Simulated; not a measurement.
**Sc_Al (0) in a 64-atom cell of AlH3 (Fd-3m)**

How does the lattice of AlH3 (Fd-3m) respond to Sc_Al at charge 0, and which states lie at the filling edge? The model is a cell of 64 host atoms with 1 Al taken out and 1 Sc put in.

Calculated with an electronic-structure code; plane-wave PAW DFT, PBEsol; relaxation and single points of a defect supercell.

## (1) The starting structure

The cell holds 64 atoms: 15 Al, 1 Sc and 48 H. Its edges and angles: a = 9.021 Å, b = 9.021 Å, c = 9.021 Å, α = 90.0°, β = 90.0°, γ = 90.0°. It derives from AlH3 (space group Fd-3m). Nearest the centre at fractional (0.625, 0.375, 0.375): Sc3 at 0.00 Å, H20 at 1.72 Å, H51 at 1.72 Å, H43 at 1.72 Å, H40 at 1.72 Å, H63 at 1.72 Å, H27 at 1.72 Å, Al6 at 3.19 Å.

The host's dielectric constants go in as inputs: 3.61 for the electrons alone, 7.73 with the ions, from a response run on this crystal (DFPT, PBEsol) at that run's own cell.

The cell's shortest repeat is 9.0 Å.

## (2) Relaxing the atoms, PBEsol

Random displacements of about 0.05 Å break the site symmetry at the start, so that the relaxation can reach a distorted minimum if there is one. Forces are taken at one point at (¼, ¼, ¼).

Input file q0.relax/input.yaml:

```yaml
crystal:
  lattice:
    - [9.02102757, 0.0, 0.0]
    - [0.0, 9.02102757, 0.0]
    - [0.0, 0.0, 9.02102757]
  atoms:
    - { symbol: Al, position: [0.125, 0.375, 0.875] }
    - { symbol: Al, position: [0.125, 0.875, 0.375] }
    - { symbol: Sc, position: [0.625, 0.375, 0.375] }
    - { symbol: Al, position: [0.625, 0.875, 0.875] }
    - { symbol: Al, position: [0.375, 0.125, 0.875] }
    - { symbol: Al, position: [0.375, 0.625, 0.375] }
    - { symbol: Al, position: [0.875, 0.125, 0.375] }
    - { symbol: Al, position: [0.875, 0.625, 0.875] }
    - { symbol: Al, position: [0.375, 0.375, 0.625] }
    - { symbol: Al, position: [0.375, 0.875, 0.125] }
    - { symbol: Al, position: [0.875, 0.375, 0.125] }
    - { symbol: Al, position: [0.875, 0.875, 0.625] }
    - { symbol: Al, position: [0.125, 0.125, 0.625] }
    - { symbol: Al, position: [0.125, 0.625, 0.125] }
    - { symbol: Al, position: [0.625, 0.125, 0.125] }
    - { symbol: Al, position: [0.625, 0.625, 0.625] }
    - { symbol: H, position: [0.0, 0.0, 0.30329928] }
    - { symbol: H, position: [0.0, 0.5, 0.80329928] }
    - { symbol: H, position: [0.5, 0.0, 0.80329928] }
    - { symbol: H, position: [0.5, 0.5, 0.30329928] }
    - { symbol: H, position: [0.0, 0.0, 0.69670072] }
    - { symbol: H, position: [0.0, 0.5, 0.19670072] }
    - { symbol: H, position: [0.5, 0.0, 0.19670072] }
    - { symbol: H, position: [0.5, 0.5, 0.69670072] }
    - { symbol: H, position: [0.0, 0.30329928, 0.0] }
    - { symbol: H, position: [0.0, 0.80329928, 0.5] }
    - { symbol: H, position: [0.5, 0.30329928, 0.5] }
    - { symbol: H, position: [0.5, 0.80329928, 0.0] }
    - { symbol: H, position: [0.0, 0.19670072, 0.5] }
    - { symbol: H, position: [0.0, 0.69670072, 0.0] }
    - { symbol: H, position: [0.5, 0.19670072, 0.0] }
    - { symbol: H, position: [0.5, 0.69670072, 0.5] }
    - { symbol: H, position: [0.30329928, 0.0, 0.0] }
    - { symbol: H, position: [0.30329928, 0.5, 0.5] }
    - { symbol: H, position: [0.80329928, 0.0, 0.5] }
    - { symbol: H, position: [0.80329928, 0.5, 0.0] }
    - { symbol: H, position: [0.19670072, 0.0, 0.5] }
    - { symbol: H, position: [0.19670072, 0.5, 0.0] }
    - { symbol: H, position: [0.69670072, 0.0, 0.0] }
    - { symbol: H, position: [0.69670072, 0.5, 0.5] }
    - { symbol: H, position: [0.25, 0.25, 0.94670072] }
    - { symbol: H, position: [0.25, 0.75, 0.44670072] }
    - { symbol: H, position: [0.75, 0.25, 0.44670072] }
    - { symbol: H, position: [0.75, 0.75, 0.94670072] }
    - { symbol: H, position: [0.25, 0.25, 0.55329928] }
    - { symbol: H, position: [0.25, 0.75, 0.05329928] }
    - { symbol: H, position: [0.75, 0.25, 0.05329928] }
    - { symbol: H, position: [0.75, 0.75, 0.55329928] }
    - { symbol: H, position: [0.25, 0.44670072, 0.75] }
    - { symbol: H, position: [0.25, 0.94670072, 0.25] }
    - { symbol: H, position: [0.75, 0.44670072, 0.25] }
    - { symbol: H, position: [0.75, 0.94670072, 0.75] }
    - { symbol: H, position: [0.25, 0.05329928, 0.75] }
    - { symbol: H, position: [0.25, 0.55329928, 0.25] }
    - { symbol: H, position: [0.75, 0.05329928, 0.25] }
    - { symbol: H, position: [0.75, 0.55329928, 0.75] }
    - { symbol: H, position: [0.44670072, 0.25, 0.75] }
    - { symbol: H, position: [0.44670072, 0.75, 0.25] }
    - { symbol: H, position: [0.94670072, 0.25, 0.25] }
    - { symbol: H, position: [0.94670072, 0.75, 0.75] }
    - { symbol: H, position: [0.05329928, 0.25, 0.75] }
    - { symbol: H, position: [0.05329928, 0.75, 0.25] }
    - { symbol: H, position: [0.55329928, 0.25, 0.25] }
    - { symbol: H, position: [0.55329928, 0.75, 0.75] }
  host:
    repeats: [1, 1, 1]
    atoms:
      - { symbol: Al, position: [0.125, 0.375, 0.875] }
      - { symbol: Al, position: [0.125, 0.875, 0.375] }
      # ... 62 more atoms of the perfect host
basis:
  ecutwfc: 420
  xc_grid: 2
hamiltonian:
  xc: pbesol
kpoints:
  mp_grid: { grid: [1, 1, 1], shift: [0.25, 0.25, 0.25] }
scf:
  occupations: { method: fixed }
  max_iter: 60
output:
  forces: true
  charged_corrections:
    epsilon: 3.61
    static_epsilon: 7.73
    defect_position: [0.625, 0.375, 0.375]
relax:
  f_tol: 0.02
  max_steps: 80
  random_displacement: { amplitude: 0.05, seed: 7684 }
checkpoint:
  write: "../q0.relax.run"
  compress: false
  write_wavefunctions: true
  write_every: 100000
```

On the command line:

```sh
> dft run input.yaml --threads 4 --pin off --max-ram 7536MiB --backend cpu --events-out ev --progress --plain --runs-dir out
```

Numbers of over 12 decimals in the logs are rounded to 6 here.

The log of the run:

```text
[... repeated set-up lines and file paths are left out, and long positions are rounded to six places ...]
Engine: dft, aarch64-unknown-linux-gnu
Pseudopotentials: kind: paw
Pseudopotential: Al, paw, valence charge 3, recommended cutoff 420 eV (normal), Al.paw
Pseudopotential: Sc, paw, valence charge 11, recommended cutoff 420 eV (normal), Sc.paw
Pseudopotential: H, paw, valence charge 1, recommended cutoff 420 eV (normal), H.paw
Functional definition: PBEsol
  exchange = pbesol_x
  correlation = pbesol_c
Crystal: 64 atoms, lattice volume = 734.122 Å³
Basis set: ecut = 420 eV, 14363 PW (Γ), exchange–correlation on 128×128×128 points (8 copies of the dense FFT grid, shifted against one another)
Bands: 116, of which v1, the nominal top of the filled ones, is band 52 counted from 1 (51 counted from 0)
Symmetry: 1 space group operations
k-points: 1
Non-local potential: Al, projectors of the file, l = 0: 2, l = 1: 2, l = 2: 1
Non-local potential: Sc, projectors of the file, l = 0: 3, l = 1: 2, l = 2: 3, l = 3: 1
Non-local potential: H, projectors of the file, l = 0: 2, l = 1: 1
PAW form: soft (Blöchl's): semilocal exchange-correlation on the pseudo side does not see the compensation charge
PAW frozen core: Al, regenerated for the run's functional, and the local potential with it (the file was generated under x = pbe(κ = 0.804, μ = 0.219515), c = pbe(β = 0.066725))
PAW frozen core: Sc, regenerated for the run's functional, and the local potential with it (the file was generated under x = pbe(κ = 0.804, μ = 0.219515), c = pbe(β = 0.066725))
PAW one-centre angular grid: Al, 110 points (default); XC on 64 Gauss nodes
PAW one-centre angular grid: Sc, 590 points (default); XC on 64 Gauss nodes
PAW one-centre angular grid: H, 110 points (default); XC on 64 Gauss nodes
Initial density: superposition of atomic densities (neutral atoms: chi_scale 0, normalization atom), corrected by the library's trained network
Initial wavefunctions: pseudopotential atomic-orbital guess
Functional: x = pbesol(κ = 0.804, μ = 0.123457), c = pbesol(β = 0.046)
SCF iter   1: F=—  HF=-10728.711445 eV  |F-HF|=—  |Δ(HF+E_count)|=         —  Δρ=7.59e-3  dr2=3.31e-1  ethr=1.77e-3  ⟨swp⟩=5.0  Hψ=392  notcnv=0  defer=61
preconditioner: auto → Resta (q_TF=auto, 1.970 Å⁻¹)  ε∞=2.6  [insulator: Δε(μ)=2.655 eV  Ē_g=10.525 eV  n_scr=80 (ndim 8)  ℏωp=13.4 eV  f_vac=0.159  ε∞_Penn≈2.6  vacuum switching on, ρ_ref=8.0e-3 e/Å³]
SCF iter   2: F=—  HF=-10728.642424 eV  |F-HF|=—  |Δ(HF+E_count)|=   6.90e-2  Δρ=3.38e-3  dr2=6.54e-2  ethr=3.18e-4  ⟨swp⟩=2.0  Hψ=126  notcnv=0  defer=62
SCF iter   3: F=—  HF=-10728.630635 eV  |F-HF|=—  |Δ(HF+E_count)|=   1.18e-2  Δρ=3.41e-4  dr2=1.46e-3  ethr=6.29e-5  ⟨swp⟩=2.0  Hψ=95  notcnv=0  defer=62
SCF iter   4: F=—  HF=-10728.631213 eV  |F-HF|=—  |Δ(HF+E_count)|=   5.78e-4  Δρ=1.66e-4  dr2=3.52e-4  ethr=1.41e-6  ⟨swp⟩=2.0  Hψ=114  notcnv=0  defer=62
SCF iter   5: F=—  HF=-10728.631314 eV  |F-HF|=—  |Δ(HF+E_count)|=   1.01e-4  Δρ=5.45e-5  dr2=3.50e-5  ethr=3.38e-7  ⟨swp⟩=2.0  Hψ=114  notcnv=0  defer=62
SCF iter   6: F=-10728.631330 eV  HF=-10728.631327 eV  |F-HF|=3.42e-6  |Δ(HF+E_count)|=   1.30e-5  Δρ=1.42e-5  dr2=1.71e-6  ethr=9.62e-9  ⟨swp⟩=4.0  Hψ=275  notcnv=0
SCF 1 converged in 6 iterations: F = -10728.631330 eV  dr2 = 1.71e-6
  greatest PAW one-centre occupation: 0.998 electrons in one spin orbital (limit 2), on the Sc atom at site 2 (counted from 0), in its partial waves of l = 0
relax step   1: F+E_penalty+E_count = -10728.63133041 eV  Δ(F+E_penalty+E_count) = +0.000e0 eV  max|allowed force component| = 2.153e0 eV/Å  Δτ_max = 0.0000 Å  (6 SCF iters, dr2 threshold 1.00e-5 eV, accepted)
[... the SCF cycles and remarks between the steps are left out from here to the last step ...]
relax step   2: F+E_penalty+E_count = -10730.25258235 eV  Δ(F+E_penalty+E_count) = -1.621e0 eV  max|allowed force component| = 3.717e-1 eV/Å  Δτ_max = 0.1902 Å  (5 SCF iters, dr2 threshold 1.00e-4 eV, accepted)
relax step   3: F+E_penalty+E_count = -10730.38123272 eV  Δ(F+E_penalty+E_count) = -1.287e-1 eV  max|allowed force component| = 1.367e-1 eV/Å  Δτ_max = 0.0793 Å  (6 SCF iters, dr2 threshold 8.63e-6 eV, accepted)
relax step   4: F+E_penalty+E_count = -10730.43279600 eV  Δ(F+E_penalty+E_count) = -5.156e-2 eV  max|allowed force component| = 1.298e-1 eV/Å  Δτ_max = 0.1343 Å  (6 SCF iters, dr2 threshold 1.17e-6 eV, accepted)
relax step   5: F+E_penalty+E_count = -10730.50520778 eV  Δ(F+E_penalty+E_count) = -7.241e-2 eV  max|allowed force component| = 2.180e-1 eV/Å  Δτ_max = 0.1922 Å  (6 SCF iters, dr2 threshold 2.28e-6 eV, accepted)
relax step   6: F+E_penalty+E_count = -10730.61434994 eV  Δ(F+E_penalty+E_count) = -1.091e-1 eV  max|allowed force component| = 2.519e-1 eV/Å  Δτ_max = 0.1949 Å  (5 SCF iters, dr2 threshold 4.29e-5 eV, accepted)
relax step   7: F+E_penalty+E_count = -10730.73786549 eV  Δ(F+E_penalty+E_count) = -1.235e-1 eV  max|allowed force component| = 2.102e-1 eV/Å  Δτ_max = 0.1949 Å  (5 SCF iters, dr2 threshold 6.35e-5 eV, accepted)
relax step   8: F+E_penalty+E_count = -10730.80886126 eV  Δ(F+E_penalty+E_count) = -7.100e-2 eV  max|allowed force component| = 1.453e-1 eV/Å  Δτ_max = 0.1955 Å  (5 SCF iters, dr2 threshold 3.08e-5 eV, accepted)
relax step   9: F+E_penalty+E_count = -10730.88294658 eV  Δ(F+E_penalty+E_count) = -7.409e-2 eV  max|allowed force component| = 1.692e-1 eV/Å  Δτ_max = 0.2000 Å  (6 SCF iters, dr2 threshold 1.01e-5 eV, accepted)
relax step  10: F+E_penalty+E_count = -10730.96830444 eV  Δ(F+E_penalty+E_count) = -8.536e-2 eV  max|allowed force component| = 3.300e-1 eV/Å  Δτ_max = 0.1918 Å  (5 SCF iters, dr2 threshold 1.37e-5 eV, accepted)
relax step  11: F+E_penalty+E_count = -10731.04328679 eV  Δ(F+E_penalty+E_count) = -7.498e-2 eV  max|allowed force component| = 2.284e-1 eV/Å  Δτ_max = 0.1961 Å  (5 SCF iters, dr2 threshold 1.00e-4 eV, accepted)
relax step  12: F+E_penalty+E_count = -10731.10594535 eV  Δ(F+E_penalty+E_count) = -6.266e-2 eV  max|allowed force component| = 1.388e-1 eV/Å  Δτ_max = 0.2000 Å  (5 SCF iters, dr2 threshold 2.50e-5 eV, accepted)
relax step  13: F+E_penalty+E_count = -10731.16749460 eV  Δ(F+E_penalty+E_count) = -6.155e-2 eV  max|allowed force component| = 1.871e-1 eV/Å  Δτ_max = 0.1949 Å  (6 SCF iters, dr2 threshold 7.11e-6 eV, accepted)
relax step  14: F+E_penalty+E_count = -10731.21929141 eV  Δ(F+E_penalty+E_count) = -5.180e-2 eV  max|allowed force component| = 1.451e-1 eV/Å  Δτ_max = 0.1952 Å  (6 SCF iters, dr2 threshold 1.29e-5 eV, accepted)
relax step  15: F+E_penalty+E_count = -10731.25406159 eV  Δ(F+E_penalty+E_count) = -3.477e-2 eV  max|allowed force component| = 6.320e-2 eV/Å  Δτ_max = 0.1262 Å  (5 SCF iters, dr2 threshold 1.26e-5 eV, accepted)
relax step  16: F+E_penalty+E_count = -10731.24058773 eV  Δ(F+E_penalty+E_count) = +1.347e-2 eV  max|allowed force component| = 2.785e-1 eV/Å  Δτ_max = 0.0584 Å  (6 SCF iters, dr2 threshold 7.58e-7 eV, rejected (line search))
relax step  17: F+E_penalty+E_count = -10731.25793887 eV  Δ(F+E_penalty+E_count) = -3.877e-3 eV  max|allowed force component| = 1.470e-2 eV/Å  Δτ_max = 0.0279 Å  (7 SCF iters, accepted)
relax step  18: F+E_penalty+E_count = -10731.25994076 eV  Δ(F+E_penalty+E_count) = -2.002e-3 eV  max|allowed force component| = 2.759e-2 eV/Å  Δτ_max = 0.0643 Å  (7 SCF iters, accepted)
SCF iter   1: F=—  HF=-10731.261257 eV  |F-HF|=—  |Δ(HF+E_count)|=         —  Δρ=5.99e-4  dr2=2.04e-3  ethr=1.95e-5  ⟨swp⟩=4.0  Hψ=209  notcnv=0  defer=62
SCF iter   2: F=—  HF=-10731.260821 eV  |F-HF|=—  |Δ(HF+E_count)|=   4.36e-4  Δρ=2.98e-4  dr2=4.77e-4  ethr=1.96e-6  ⟨swp⟩=1.0  Hψ=124  notcnv=0  defer=60
SCF iter   3: F=—  HF=-10731.260702 eV  |F-HF|=—  |Δ(HF+E_count)|=   1.19e-4  Δρ=2.14e-5  dr2=4.85e-6  ethr=4.59e-7  ⟨swp⟩=2.0  Hψ=97  notcnv=0  defer=60
SCF iter   4: F=—  HF=-10731.260865 eV  |F-HF|=—  |Δ(HF+E_count)|=   1.63e-4  Δρ=1.25e-5  dr2=2.28e-6  ethr=4.66e-9  ⟨swp⟩=2.0  Hψ=108  notcnv=0  defer=60
SCF iter   5: F=—  HF=-10731.260865 eV  |F-HF|=—  |Δ(HF+E_count)|=   3.14e-7  Δρ=3.51e-6  dr2=1.72e-7  ethr=2.20e-9  ⟨swp⟩=2.0  Hψ=107  notcnv=0  defer=60
SCF iter   6: F=-10731.260865 eV  HF=-10731.260865 eV  |F-HF|=3.01e-9  |Δ(HF+E_count)|=   2.73e-8  Δρ=1.21e-6  dr2=2.47e-8  ethr=9.62e-11  ⟨swp⟩=4.0  Hψ=244  notcnv=0
SCF 19 converged in 6 iterations: F = -10731.260865 eV  dr2 = 2.47e-8
relax step  19: F+E_penalty+E_count = -10731.26086476 eV  Δ(F+E_penalty+E_count) = -9.240e-4 eV  max|allowed force component| = 1.801e-2 eV/Å  Δτ_max = 0.0190 Å  (6 SCF iters, accepted)
NSCF: frozen V_eff on 1 k-points
the band table was solved once a step of the walk had ended and its energy, with any forces and stress, was formed, with the checks that follow a solve (915 applications of the Hamiltonian). They found nothing against the state; [...]
SCF converged after 6 iterations
Free energy (F): -10731.260865 eV
Harris-Foulkes:  -10731.260865 eV  (|F-HF|=3.01e-9)
Internal energy: -10731.260865 eV  (E = F + TS)
E sigma→0 (E₀):  -10731.260865 eV
Fermi energy:    -0.404705 eV
--- Per-component energies (eV) ---
  E_band       = -615.284625
  E_kinetic    = 1283.837273
  E_local      = -3254.836883  (includes V_loc(G=0)·N_el)
  E_nonlocal   = 298.661525
  E_hartree    = 1189.187987
  E_xc         = -1120.953849
  E_vxc        = -1121.734437  (∫ρ·V_xc dr)
  E_paw        = -7776.144440  (= ΣΔE_a)
  E_vpaw       = -199.523490  (= ΣTr[D̂ρ^β])
  E_aug_tail   = -0.060243  (compensation charges beyond the density's cutoff)
  E_ewald      = -1351.368345
  E_core_change = 0.416110  (= ΣΔE_core)
  E_smearing   = -0.000000  (= −TS)
  E_closure    = -0.000000  (closes the sum)
  Σ components = -10731.260865   (vs F -10731.260865, Δ=0.00e0)
--- Forces (eV/Å), atoms counted from 1 ---
  atom   1  Al    -0.00109722     0.00041873     0.00075574
  atom   2  Al    -0.00092934     0.00184067    -0.00119423
  atom   3  Sc     0.01022360    -0.00280697    -0.00415278
  [... 2 atoms left out ...]
  atom   6  Al    -0.00050190     0.00160669    -0.00121795
  [... 4 atoms left out ...]
  atom  11  Al     0.00170021     0.01449405     0.00147737
  [... 3 atoms left out ...]
  atom  15  Al    -0.00426122     0.00145224     0.00107294
  [... 4 atoms left out ...]
  atom  20  H      0.00277426    -0.00159193     0.00108996
  [... 6 atoms left out ...]
  atom  27  H      0.00204770     0.00200012    -0.00097794
  [... 12 atoms left out ...]
  atom  40  H     -0.00142542    -0.00206049    -0.00158684
  [... 2 atoms left out ...]
  atom  43  H     -0.00184759    -0.00523052     0.00018022
  [... 7 atoms left out ...]
  atom  51  H     -0.00330438    -0.00139277    -0.00732715
  [... 11 atoms left out ...]
  atom  63  H      0.00396412    -0.00045393    -0.00594793
  [... 1 atom left out ...]
  max |Σ_I F_I| component: 4.61e-5 eV/Å
--- Band table (eV) ---
  k-point 0: bands = ["-47.5331", "-26.3656", "-26.3030", "-26.3020", [... 108 left out ...] "9.5772", "9.5909", "9.7089", "9.7345"]
--- Relaxed structure (19 steps of the walk, 18 accepted, 0 SCFs on fresh bases) ---
  F+E_penalty+E_count = -10731.26086476 eV   max|allowed force component| = 1.801e-2 eV/Å
  atoms:
    - { symbol: Al, position: [0.125918, 0.366022, 0.874688] }
    - { symbol: Al, position: [0.125841, 0.875080, 0.365639] }
    - { symbol: Sc, position: [0.657912, 0.340564, 0.340096] }
    [... 2 atoms left out ...]
    - { symbol: Al, position: [0.383476, 0.616750, 0.371191] }
    [... 4 atoms left out ...]
    - { symbol: Al, position: [0.871036, 0.409468, 0.128381] }
    [... 3 atoms left out ...]
    - { symbol: Al, position: [0.591026, 0.127457, 0.126997] }
    [... 4 atoms left out ...]
    - { symbol: H, position: [0.505291, 0.494469, 0.301089] }
    [... 6 atoms left out ...]
    - { symbol: H, position: [0.505346, 0.301420, 0.494014] }
    [... 12 atoms left out ...]
    - { symbol: H, position: [0.701024, 0.493687, 0.493170] }
    [... 2 atoms left out ...]
    - { symbol: H, position: [0.755643, 0.243748, 0.504341] }
    [... 7 atoms left out ...]
    - { symbol: H, position: [0.755647, 0.504900, 0.243308] }
    [... 11 atoms left out ...]
    - { symbol: H, position: [0.494772, 0.242150, 0.241913] }
    [... 1 atom left out ...]
```

Run time: 48 s. Hardware: 4 threads of Arm Neoverse V1, shared host; peak memory 0.84 GiB.

The steps of the relaxation:

```tsv
step	energy less that of the first step (eV)	largest force component (eV/Å)
1	0.0000	2.1535
2	-1.6213	0.3717
3	-1.7499	0.1367
4	-1.8015	0.1298
5	-1.8739	0.2180
6	-1.9830	0.2519
7	-2.1065	0.2102
8	-2.1775	0.1453
9	-2.2516	0.1692
10	-2.3370	0.3300
11	-2.4120	0.2284
12	-2.4746	0.1388
13	-2.5362	0.1871
14	-2.5880	0.1451
15	-2.6227	0.0632
16	-2.6093	0.2785
17	-2.6266	0.0147
18	-2.6286	0.0276
19	-2.6295	0.0180
```

Relaxation step 16 was tried and not accepted.

The atoms that moved most (Å, from the sites as typed, ahead of the random displacement, the mean shift of all atoms taken out):

```tsv
atom	dx	dy	dz	length
H59	-0.579	0.386	0.385	0.795
H55	-0.371	0.567	0.368	0.771
H47	-0.369	0.367	0.566	0.769
H63	-0.527	-0.073	-0.072	0.537
Sc3	0.298	-0.313	-0.313	0.534
H51	0.052	0.523	-0.059	0.528
H43	0.052	-0.059	0.521	0.527
Al11	-0.034	0.308	0.032	0.312
```

The largest force component ends at 0.0180 eV/Å, within the tolerance of 0.02 eV/Å. The energy fell by 2.63 eV, counted from the randomly displaced start.

Neighbours of Sc3 at the end:

```tsv
atom	distance (Å)
H43	1.933
H51	1.933
H63	1.934
H27	1.987
H20	1.987
H40	1.992
H59	2.114
H55	2.121
H47	2.122
```

[end of part 1 of 2]

[Logs are printed without paths, hosts, clocks, repeated set-up lines and the standing remarks that a program may print on its own settings, such as how far it seeks lower states.]

[Hosts, paths, dates, database ids (printed as entryN), source tags and the programs' standing remarks are cut or masked in the printed files.]

[A defect's name tells the site on which it was built; relaxed atoms can leave that site.]

[For some hosts the program warned that the k-mesh of the response run may be too coarse for force constants and the static dielectric constant; such warnings are not shown here.]
